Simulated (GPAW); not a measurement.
**Cost against accuracy in the optics of WBrCl3O**

How far do the settings move the optical read-outs of WBrCl3O?

Calculated with GPAW 26.7.0; DFT, PBE, plane-wave PAW (GPAW data sets), scalar-relativistic, RPA, optical limit.

This is a report of a sequence of runs, with most program output left out.

### Step 1. The starting structure

The structure is triclinic, space group P1 (No. 1). Conventional cell: a = 3.877 Å, b = 6.791 Å, c = 6.845 Å, α = 84.80°, β = 73.59°, γ = 73.50°. Nearest to W lie 2 O at 1.84 to 2.04 Å and 3 Cl at 2.32 to 2.33 Å and 1 Br at 2.48 Å. Nearest to Br lie 1 W at 2.48 Å. Nearest to Cl lie 1 W at 2.33 Å. Nearest to Cl lie 1 W at 2.32 Å. Cl has 1 W at 2.33 Å nearest. Nearest to O lie 2 W at 1.84 to 2.04 Å. Farther neighbours and most contacts between anions are not listed.

Structure file:

```
W Br Cl O
1.0
     3.87715    0.00000    0.00000
     1.92873    6.51103    0.00000
     1.93396    0.07405    6.56598
W Br Cl O
1 1 3 1
Cartesian
  3.9914 6.5706 6.5425
  4.1544 1.2827 2.0888
  4.1435 5.3508 4.5651
  2.2029 4.5230 1.1959
  2.2070 2.0384 5.3264
  6.0327 6.5748 6.5452
```

### Step 2. Ground state

The self-consistent density comes first; it also tells whether there is a gap, which decides the occupations and the need for a Drude term.

This step: DFT, PBE, plane-wave PAW (GPAW data sets), scalar-relativistic, ground state (GPAW 26.7.0).

gs.py

```python
from ase import Atoms
from ase.dft.bandgap import bandgap
from gpaw import GPAW, PW, FermiDirac

atoms = Atoms(['W', 'Br', 'Cl', 'Cl', 'Cl', 'O'],
              cell=[[3.877146955700, 0.000000000000, 0.000000000000],
                    [1.928729770000, 6.511032658000, 0.000000000000],
                    [1.933958394300, 0.074054125400, 6.565975414800]],
              scaled_positions=[[0.036066000000, 0.997819000000, 0.996431000000],
                                [0.816627000000, 0.193393000000, 0.318121000000],
                                [0.317019000000, 0.813893000000, 0.695272000000],
                                [0.132790000000, 0.692589000000, 0.182135000000],
                                [0.013454000000, 0.303843000000, 0.811206000000],
                                [0.562043000000, 0.998463000000, 0.996836000000]],
              pbc=[True, True, True])
atoms.calc = GPAW(mode=PW(500), xc='PBE', kpts={'size': (6, 4, 4), 'gamma': True},
                  occupations=FermiDirac(0.05), maxiter=150, txt='gs.txt')
print('energy (eV)', atoms.get_potential_energy())
print('Fermi level (eV)', atoms.calc.get_fermi_level())
print('valence electrons', atoms.calc.get_number_of_electrons())
print('gap (eV)', bandgap(atoms.calc, output=None)[0])
print('direct gap (eV)', bandgap(atoms.calc, direct=True, output=None)[0])
atoms.calc.write('gs.gpw')
```

Started as:

```sh
> OMP_NUM_THREADS=1 python gs.py
```

It took 2.4 min on 1 thread of Arm Neoverse V1, shared host; peak memory 0.36 GiB.

This step gave:

```
energy                 : -30.11 eV
Fermi energy           : 0.9826 eV
gap on the k-mesh      : 1.520 eV
direct gap on the mesh : 1.575 eV
electrons              : 48
```

There is a gap, 1.52 eV on this mesh (points off the mesh can give less), so no carriers' term is needed.

### Step 3. Bands for the response

The response needs many more empty bands than the density does.

This step: DFT, PBE, plane-wave PAW (GPAW data sets), scalar-relativistic, bands at fixed density (GPAW 26.7.0).

nscf.py

```python
from ase.dft.bandgap import bandgap
from gpaw import GPAW, FermiDirac

calc = GPAW('gs.gpw').fixed_density(kpts={'size': (8, 4, 4), 'gamma': True}, nbands=83, convergence={'bands': 77},
                                    occupations=FermiDirac(0.001), txt='nscf.txt')
print('gap (eV)', bandgap(calc, output=None)[0])
print('direct gap (eV)', bandgap(calc, direct=True, output=None)[0])
print('top band over the Fermi level (eV)', min(calc.get_eigenvalues(kpt=k)[76] for k in range(len(calc.get_ibz_k_points()))) - calc.get_fermi_level())
calc.write('full.gpw', mode='all')
```

Started as:

```sh
> OMP_NUM_THREADS=1 python nscf.py
```

Run time: 12 min. Hardware: 1 thread; peak memory 0.69 GiB.

### Step 4. Dielectric function, RPA

Transitions between filled and empty bands, summed over the zone, give the optical response, so mesh, band count and broadening shape it.

The induced potential is part of this response.

This step: DFT, PBE, plane-wave PAW (GPAW data sets), scalar-relativistic, RPA, optical limit (GPAW 26.7.0).

df.py

```python
from gpaw.response.df import DielectricFunction

df = DielectricFunction('full.gpw', frequencies={'type': 'nonlinear', 'domega0': 0.03, 'omega2': 8},
                        ecut=80,
                        eta=0.15,
                        nbands=77,
                        txt='df.txt')
for direction in ['x', 'y', 'z']:
    df.get_dielectric_function(xc='RPA', direction=direction, filename=f'df_{direction}.csv')
```

Started as:

```sh
> OMP_NUM_THREADS=1 python df.py
```

Run time: 2.2 min. Hardware: 1 thread; peak memory 2.1 GiB.

This step gave:

* electronic dielectric constant ε∞, mean over x, y and z (by symmetry where fewer were run): 3.979

The Im ε has structure finer than the step of the table below, so its rows give means over 0.5 eV, whole bins alone (the curve runs from 0 to 19.9 eV). Peaks (eV: height): E ∥ x 2.86: 8.56, 7.79: 2.81, 9.09: 2.69; E ∥ y 2.51: 1.99, 7.61: 2.68, 9.09: 4.48; E ∥ z 2.36: 2.57, 7.50: 3.24, 8.89: 3.61.

Sum at mesh points, not converged in k; values under the direct gap are tails of Lorentzian lines. The Im ε by photon energy; means over each step:

| photon energy (eV) | E ∥ x | E ∥ y | E ∥ z |
| --- | --- | --- | --- |
| 0.5 | 0.0578 | 0.0235 | 0.0388 |
| 1.0 | 0.155 | 0.0659 | 0.118 |
| 1.5 | 0.514 | 0.280 | 0.628 |
| 2.0 | 2.59 | 0.927 | 1.95 |
| 2.5 | 4.10 | 1.72 | 2.16 |
| 3.0 | 6.88 | 1.36 | 1.33 |
| 3.5 | 3.31 | 1.10 | 1.08 |
| 4.0 | 1.86 | 1.03 | 0.935 |
| 4.5 | 1.23 | 0.699 | 0.639 |
| 5.0 | 1.16 | 0.622 | 0.651 |
| 5.5 | 1.56 | 0.862 | 0.966 |
| 6.0 | 0.536 | 0.978 | 1.24 |
| 6.5 | 0.613 | 0.819 | 1.10 |
| 7.0 | 0.582 | 1.32 | 1.68 |
| 7.5 | 1.46 | 2.47 | 3.03 |
| 8.0 | 1.91 | 2.01 | 2.42 |
| 8.5 | 1.11 | 2.11 | 2.46 |
| 9.0 | 2.27 | 3.67 | 3.34 |
| 9.5 | 1.92 | 2.75 | 2.57 |
| 10.0 | 1.78 | 2.29 | 2.27 |
| 10.5 | 1.63 | 2.01 | 1.91 |
| 11.0 | 1.44 | 1.89 | 1.83 |
| 11.5 | 1.70 | 1.87 | 1.83 |
| 12.0 | 1.70 | 1.86 | 1.79 |
| 12.5 | 1.62 | 1.81 | 1.75 |
| 13.0 | 1.67 | 1.54 | 1.50 |
| 13.5 | 1.62 | 1.36 | 1.31 |
| 14.0 | 1.48 | 1.31 | 1.27 |
| 14.5 | 1.27 | 1.24 | 1.30 |
| 15.0 | 1.15 | 1.30 | 1.29 |
| 15.5 | 1.18 | 1.33 | 1.20 |
| 16.0 | 1.17 | 1.41 | 1.28 |
| 16.5 | 1.09 | 1.26 | 1.24 |
| 17.0 | 1.11 | 1.15 | 1.10 |
| 17.5 | 1.09 | 1.01 | 0.957 |
| 18.0 | 1.00 | 0.966 | 0.912 |
| 18.5 | 0.893 | 0.879 | 0.822 |
| 19.0 | 0.878 | 0.816 | 0.789 |
| 19.5 | 1.01 | 0.737 | 0.719 |

### Step 5. Long-range kernel, α = 0.2 with scissors of 1 eV

The long-range kernel −α/q² adds an attraction of electron and hole with one typed parameter; it suits continuum excitons, not bound series.

This step: DFT, PBE, plane-wave PAW (GPAW data sets), scalar-relativistic, linear-response TDDFT with the long-range kernel, α = 0.2, optical limit (GPAW 26.7.0).

df.py

```python
from gpaw.response.df import DielectricFunction

df = DielectricFunction('full.gpw', frequencies={'type': 'nonlinear', 'domega0': 0.03, 'omega2': 8},
                        ecut=80,
                        eta=0.15,
                        nbands=77,
                        eshift=1,
                        txt='df.txt')
for direction in ['x']:
    df.get_dielectric_function(xc='LR0.2', direction=direction, filename=f'df_{direction}.csv')
```

Started as:

```sh
> OMP_NUM_THREADS=1 python df.py
```

Run time: 1.8 min. Hardware: 1 thread; peak memory 2.1 GiB.

This step gave:

```
electronic dielectric constant ε∞ along x : 4.205
```

The Im ε has structure finer than the step of the table below, so its rows give means over 1 eV, whole bins alone (the curve runs from 0 to 19.9 eV). Peaks (eV: height): base run 2.9: 8.56, 7.8: 2.81, 9.1: 2.69; long-range kernel, α = 0.2 with scissors of 1 eV 3.8: 9.26, 8.8: 2.94, 10.1: 2.78.

The runs together. The Im ε by photon energy; means over each step:

```
photon energy (eV)  base run  long-range kernel, α = 0.2 with scissors of 1 eV
                 1     0.178                                            0.0556
                 2      2.22                                             0.230
                 3      5.76                                              2.65
                 4      1.88                                              6.09
                 5      1.34                                              1.86
                 6     0.735                                              1.37
                 7     0.678                                             0.756
                 8      1.73                                             0.723
                 9      1.95                                              1.80
                10      1.75                                              2.03
                11      1.51                                              1.79
                12      1.69                                              1.54
                13      1.65                                              1.72
                14      1.47                                              1.66
                15      1.18                                              1.47
                16      1.16                                              1.18
                17      1.10                                              1.17
                18     0.996                                              1.10
                19     0.905                                             0.998
```

ε∞ along x goes from 4.78 to 4.21, at about the same cost with the bands' step included (this step alone took 1.8 min, against 2.2 min). Kernel and scissors change together here, so their effects are mixed. The two runs hold different numbers of directions, so their times don't compare closely.

### Step 6. Fewer bands

The geometry of step 4 again, with the band count changed.

How many empty bands does the window need?

This step: DFT, PBE, plane-wave PAW (GPAW data sets), scalar-relativistic, RPA, optical limit (GPAW 26.7.0).

df.py

```python
from gpaw.response.df import DielectricFunction

df = DielectricFunction('full.gpw', frequencies={'type': 'nonlinear', 'domega0': 0.03, 'omega2': 8},
                        ecut=80,
                        eta=0.15,
                        nbands=41,
                        txt='df.txt')
for direction in ['x']:
    df.get_dielectric_function(xc='RPA', direction=direction, filename=f'df_{direction}.csv')
```

Started as:

```sh
> OMP_NUM_THREADS=1 python df.py
```

Run time: 57 s. Hardware: 1 thread; peak memory 2 GiB.

This step gave:

| Item | Value |
| --- | --- |
| electronic dielectric constant ε∞ along x | 4.597 |

The runs together. Im ε against photon energy; read off at these points:

| photon energy (eV) | base run | fewer bands |
| --- | --- | --- |
| 0.00 | 0 | 0 |
| 0.50 | 0.0565 | 0.0562 |
| 1.00 | 0.149 | 0.148 |
| 1.50 | 0.443 | 0.441 |
| 2.00 | 2.77 | 2.75 |
| 2.13 | 3.66 | 3.64 |
| 2.50 | 3.55 | 3.53 |
| 2.86 | 8.55 | 8.52 |
| 3.00 | 6.83 | 6.85 |
| 3.50 | 3.06 | 3.10 |
| 4.00 | 1.84 | 1.84 |
| 4.50 | 1.13 | 1.10 |
| 5.00 | 1.07 | 0.989 |
| 5.42 | 2.03 | 1.89 |
| 5.50 | 1.85 | 1.83 |
| 6.00 | 0.481 | 0.474 |
| 6.50 | 0.658 | 0.653 |
| 7.00 | 0.501 | 0.510 |
| 7.50 | 1.23 | - |
| 7.79 | 2.81 | - |
| 8.00 | 1.82 | - |
| 8.50 | 1.03 | - |
| 9.00 | 2.54 | - |
| 9.09 | 2.69 | - |
| 9.50 | 1.81 | - |
| 10.00 | 1.81 | - |
| 10.50 | 1.64 | - |
| 11.00 | 1.42 | - |
| 11.50 | 1.74 | - |
| 12.00 | 1.74 | - |
| 12.50 | 1.60 | - |
| 13.00 | 1.70 | - |
| 13.50 | 1.64 | - |
| 14.00 | 1.49 | - |
| 14.50 | 1.28 | - |
| 15.00 | 1.15 | - |
| 15.50 | 1.19 | - |
| 16.00 | 1.18 | - |
| 16.50 | 1.07 | - |
| 17.00 | 1.11 | - |
| 17.50 | 1.09 | - |
| 18.00 | 1.01 | - |
| 18.50 | 0.884 | - |
| 19.00 | 0.864 | - |
| 19.50 | 1.03 | - |

ε∞ along x goes from 4.78 to 4.60, at about the same cost with the bands' step included (this step alone took 57 s, against 2.2 min). The two runs hold different numbers of directions, so their times don't compare closely.

### Step 7. Another setting tried

In this try the input is made faulty on purpose, to show what that does.

This step: DFT, PBE, plane-wave PAW (GPAW data sets), scalar-relativistic, linear-response TDDFT with the alda2 kernel, optical limit (GPAW 26.7.0).

df.py

```python
from gpaw.response.df import DielectricFunction

df = DielectricFunction('full.gpw', frequencies={'type': 'nonlinear', 'domega0': 0.03, 'omega2': 8},
                        ecut=80,
                        eta=0.15,
                        nbands=77,
                        txt='df.txt')
for direction in ['x']:
    df.get_dielectric_function(xc='ALDA2', direction=direction, filename=f'df_{direction}.csv')
```

Started as:

```sh
> OMP_NUM_THREADS=1 python df.py
```

Elapsed: 1.7 min, on 1 thread; peak memory 2 GiB.

The run ended with an error.

The fault put into the input: a kernel that the program lacks.

The cure is a kernel that the program knows, such as RPA or ALDA.

### Step 8. Bootstrap kernel with scissors of 1.5 eV

A long-range kernel whose strength is iterated with ε.

This step: DFT, PBE, plane-wave PAW (GPAW data sets), scalar-relativistic, linear-response TDDFT with the bootstrap kernel, optical limit (GPAW 26.7.0).

Changes to df.py since step 7:

```diff
@@ -6,4 +6,5 @@
                         nbands=77,
+                        eshift=1.5,
                         txt='df.txt')
 for direction in ['x']:
-    df.get_dielectric_function(xc='ALDA2', direction=direction, filename=f'df_{direction}.csv')
+    df.get_dielectric_function(xc='Bootstrap', direction=direction, filename=f'df_{direction}.csv')
```

Started as:

```sh
> OMP_NUM_THREADS=1 python df.py
```

Elapsed: 1.8 min, on 1 thread; peak memory 2.1 GiB.

Read-outs, printed or worked out from the files:

| Property | Result |
| --- | --- |
| electronic dielectric constant ε∞ along x | 4.485 |

The Im ε has structure finer than the step of the table below, so its rows give means over 0.5 eV, whole bins alone (the curve runs from 0 to 19.9 eV). Peaks (eV: height): base run 2.86: 8.56, 7.79: 2.81, 9.09: 2.69; bootstrap kernel with scissors of 1.5 eV 3.55: 7.55, 4.20: 11.3, 9.22: 3.34, 10.52: 3.11.

The runs together. Im ε against photon energy; means over each step:

```
photon energy (eV)  base run  bootstrap kernel with scissors of 1.5 eV
               0.5    0.0578                                    0.0229
               1.0     0.155                                    0.0505
               1.5     0.514                                    0.0907
               2.0      2.59                                     0.163
               2.5      4.10                                     0.336
               3.0      6.88                                      1.21
               3.5      3.31                                      5.84
               4.0      1.86                                      8.25
               4.5      1.23                                      6.35
               5.0      1.16                                      2.66
               5.5      1.56                                      1.72
               6.0     0.536                                      1.24
               6.5     0.613                                      1.25
               7.0     0.582                                      1.61
               7.5      1.46                                     0.569
               8.0      1.91                                     0.714
               8.5      1.11                                     0.716
               9.0      2.27                                      1.96
               9.5      1.92                                      2.05
              10.0      1.78                                      1.34
              10.5      1.63                                      2.69
              11.0      1.44                                      2.01
              11.5      1.70                                      1.89
              12.0      1.70                                      1.69
              12.5      1.62                                      1.53
              13.0      1.67                                      1.82
              13.5      1.62                                      1.76
              14.0      1.48                                      1.66
              14.5      1.27                                      1.68
              15.0      1.15                                      1.61
              15.5      1.18                                      1.43
              16.0      1.17                                      1.23
              16.5      1.09                                      1.14
              17.0      1.11                                      1.18
              17.5      1.09                                      1.17
              18.0      1.00                                      1.09
              18.5     0.893                                      1.10
              19.0     0.878                                      1.07
              19.5      1.01                                     0.980
```

ε∞ along x goes from 4.78 to 4.48, at about the same cost with the bands' step included (this step alone took 1.8 min, against 2.2 min). Kernel and scissors change together here, so their effects are mixed. The two runs hold different numbers of directions, so their times don't compare closely.

### Step 9. Local-field cutoff, 100 eV

The size of the dielectric matrix is changed.

This step: DFT, PBE, plane-wave PAW (GPAW data sets), scalar-relativistic, RPA, optical limit (GPAW 26.7.0).

df.py

```python
from gpaw.response.df import DielectricFunction

df = DielectricFunction('full.gpw', frequencies={'type': 'nonlinear', 'domega0': 0.03, 'omega2': 8},
                        ecut=100,
                        eta=0.15,
                        nbands=77,
                        txt='df.txt')
for direction in ['z']:
    df.get_dielectric_function(xc='RPA', direction=direction, filename=f'df_{direction}.csv')
```

Started as:

```sh
> OMP_NUM_THREADS=1 python df.py
```

Wall time 2.5 min (1 thread); peak memory 3.9 GiB.

Numbers from this step:

| Property | Result |
| --- | --- |
| electronic dielectric constant ε∞ along z | 3.755 |

The Im ε has structure finer than the step of the table below, so its rows give means over 1 eV, whole bins alone (the curve runs from 0 to 19.9 eV). Peaks (eV: height): base run 2.4: 2.57, 7.5: 3.24, 8.9: 3.61; local-field cutoff, 100 eV 2.4: 2.58, 7.6: 3.11, 8.9: 3.62.

The runs together. Table of Im ε by photon energy; means over each step:

| photon energy (eV) | base run | local-field cutoff, 100 eV |
| --- | --- | --- |
| 1 | 0.153 | 0.153 |
| 2 | 1.82 | 1.82 |
| 3 | 1.42 | 1.44 |
| 4 | 0.894 | 0.917 |
| 5 | 0.658 | 0.654 |
| 6 | 1.15 | 1.13 |
| 7 | 1.89 | 1.79 |
| 8 | 2.56 | 2.53 |
| 9 | 3.00 | 3.01 |
| 10 | 2.24 | 2.25 |
| 11 | 1.82 | 1.84 |
| 12 | 1.81 | 1.82 |
| 13 | 1.51 | 1.52 |
| 14 | 1.27 | 1.28 |
| 15 | 1.27 | 1.28 |
| 16 | 1.26 | 1.26 |
| 17 | 1.10 | 1.10 |
| 18 | 0.895 | 0.898 |
| 19 | 0.785 | 0.787 |

ε∞ along z stays at 3.76, at about the same cost with the bands' step included (this step alone took 2.5 min, against 2.2 min). The two runs hold different numbers of directions, so their times don't compare closely.

### Step 10. Cost and result

Missteps, static runs and runs along another axis are left out of this table.

Times include the step that made the bands; memory is that of the last step alone.

Times are for 1 thread of Arm Neoverse V1, shared host. Results by setting:

```
no.                                               run  electronic dielectric constant ε∞ along x    time  memory (GiB)
  1                          dielectric function, RPA                                      4.785  14 min           2.1
  2  long-range kernel, α = 0.2 with scissors of 1 eV                                      4.205  14 min           2.1
  3                                       fewer bands                                      4.597  13 min           2.0
  4          bootstrap kernel with scissors of 1.5 eV                                      4.485  14 min           2.1
```

### Step 11. Summary of results

* electronic dielectric constant ε∞, mean over x, y and z (by symmetry where fewer were run) (RPA): 3.98

ε∞, missteps apart, moves most in “long-range kernel, α = 0.2 with scissors of 1 eV, E ∥ x” (-12 %), “bootstrap kernel with scissors of 1.5 eV, E ∥ x” (-6 %) and “fewer bands, E ∥ x” (-4 %). It changes by under 1 % in “local-field cutoff, 100 eV, E ∥ z”. On the mesh the gap is 1.52 eV and the least direct gap 1.58 eV, so on this mesh the band edges lie at different points. Across the runs of step 10 the electronic dielectric constant ε∞ along x runs from 4.21 (long-range kernel, α = 0.2 with scissors of 1 eV) to 4.78 (dielectric function, RPA). In the base spectrum excitons and phonon-assisted transitions are missing; PBE gaps are as a rule too small, which pulls the onset down and ε∞ up. Long-range and bootstrap kernels model the attraction of electron and hole only roughly. Spin-orbit coupling is left out although heavy atoms are present. In this version of GPAW the matrix elements of the optical limit are incomplete, which can lower ε − 1 by up to a tenth where first-row anions or d states rule, and shift it by more in d metals. In the base run the sum runs over mesh points 0.24 Å⁻¹ apart with no interpolation, so peaks are partly noise of the mesh and static values carry its error. Besides steps told in other documents, this task had 1 run with a known fault of program or setting; those not told in a step above aren't shown.

[Machine, clock and banner lines and Python warnings are left out of the logs.]

[Logs are printed without paths, hosts, clocks, repeated set-up lines and the standing remarks that a program may print on its own settings, such as how far it seeks lower states.]

[Hosts, paths, dates, database ids (printed as entryN), source tags and the programs' standing remarks are cut or masked in the printed files.]
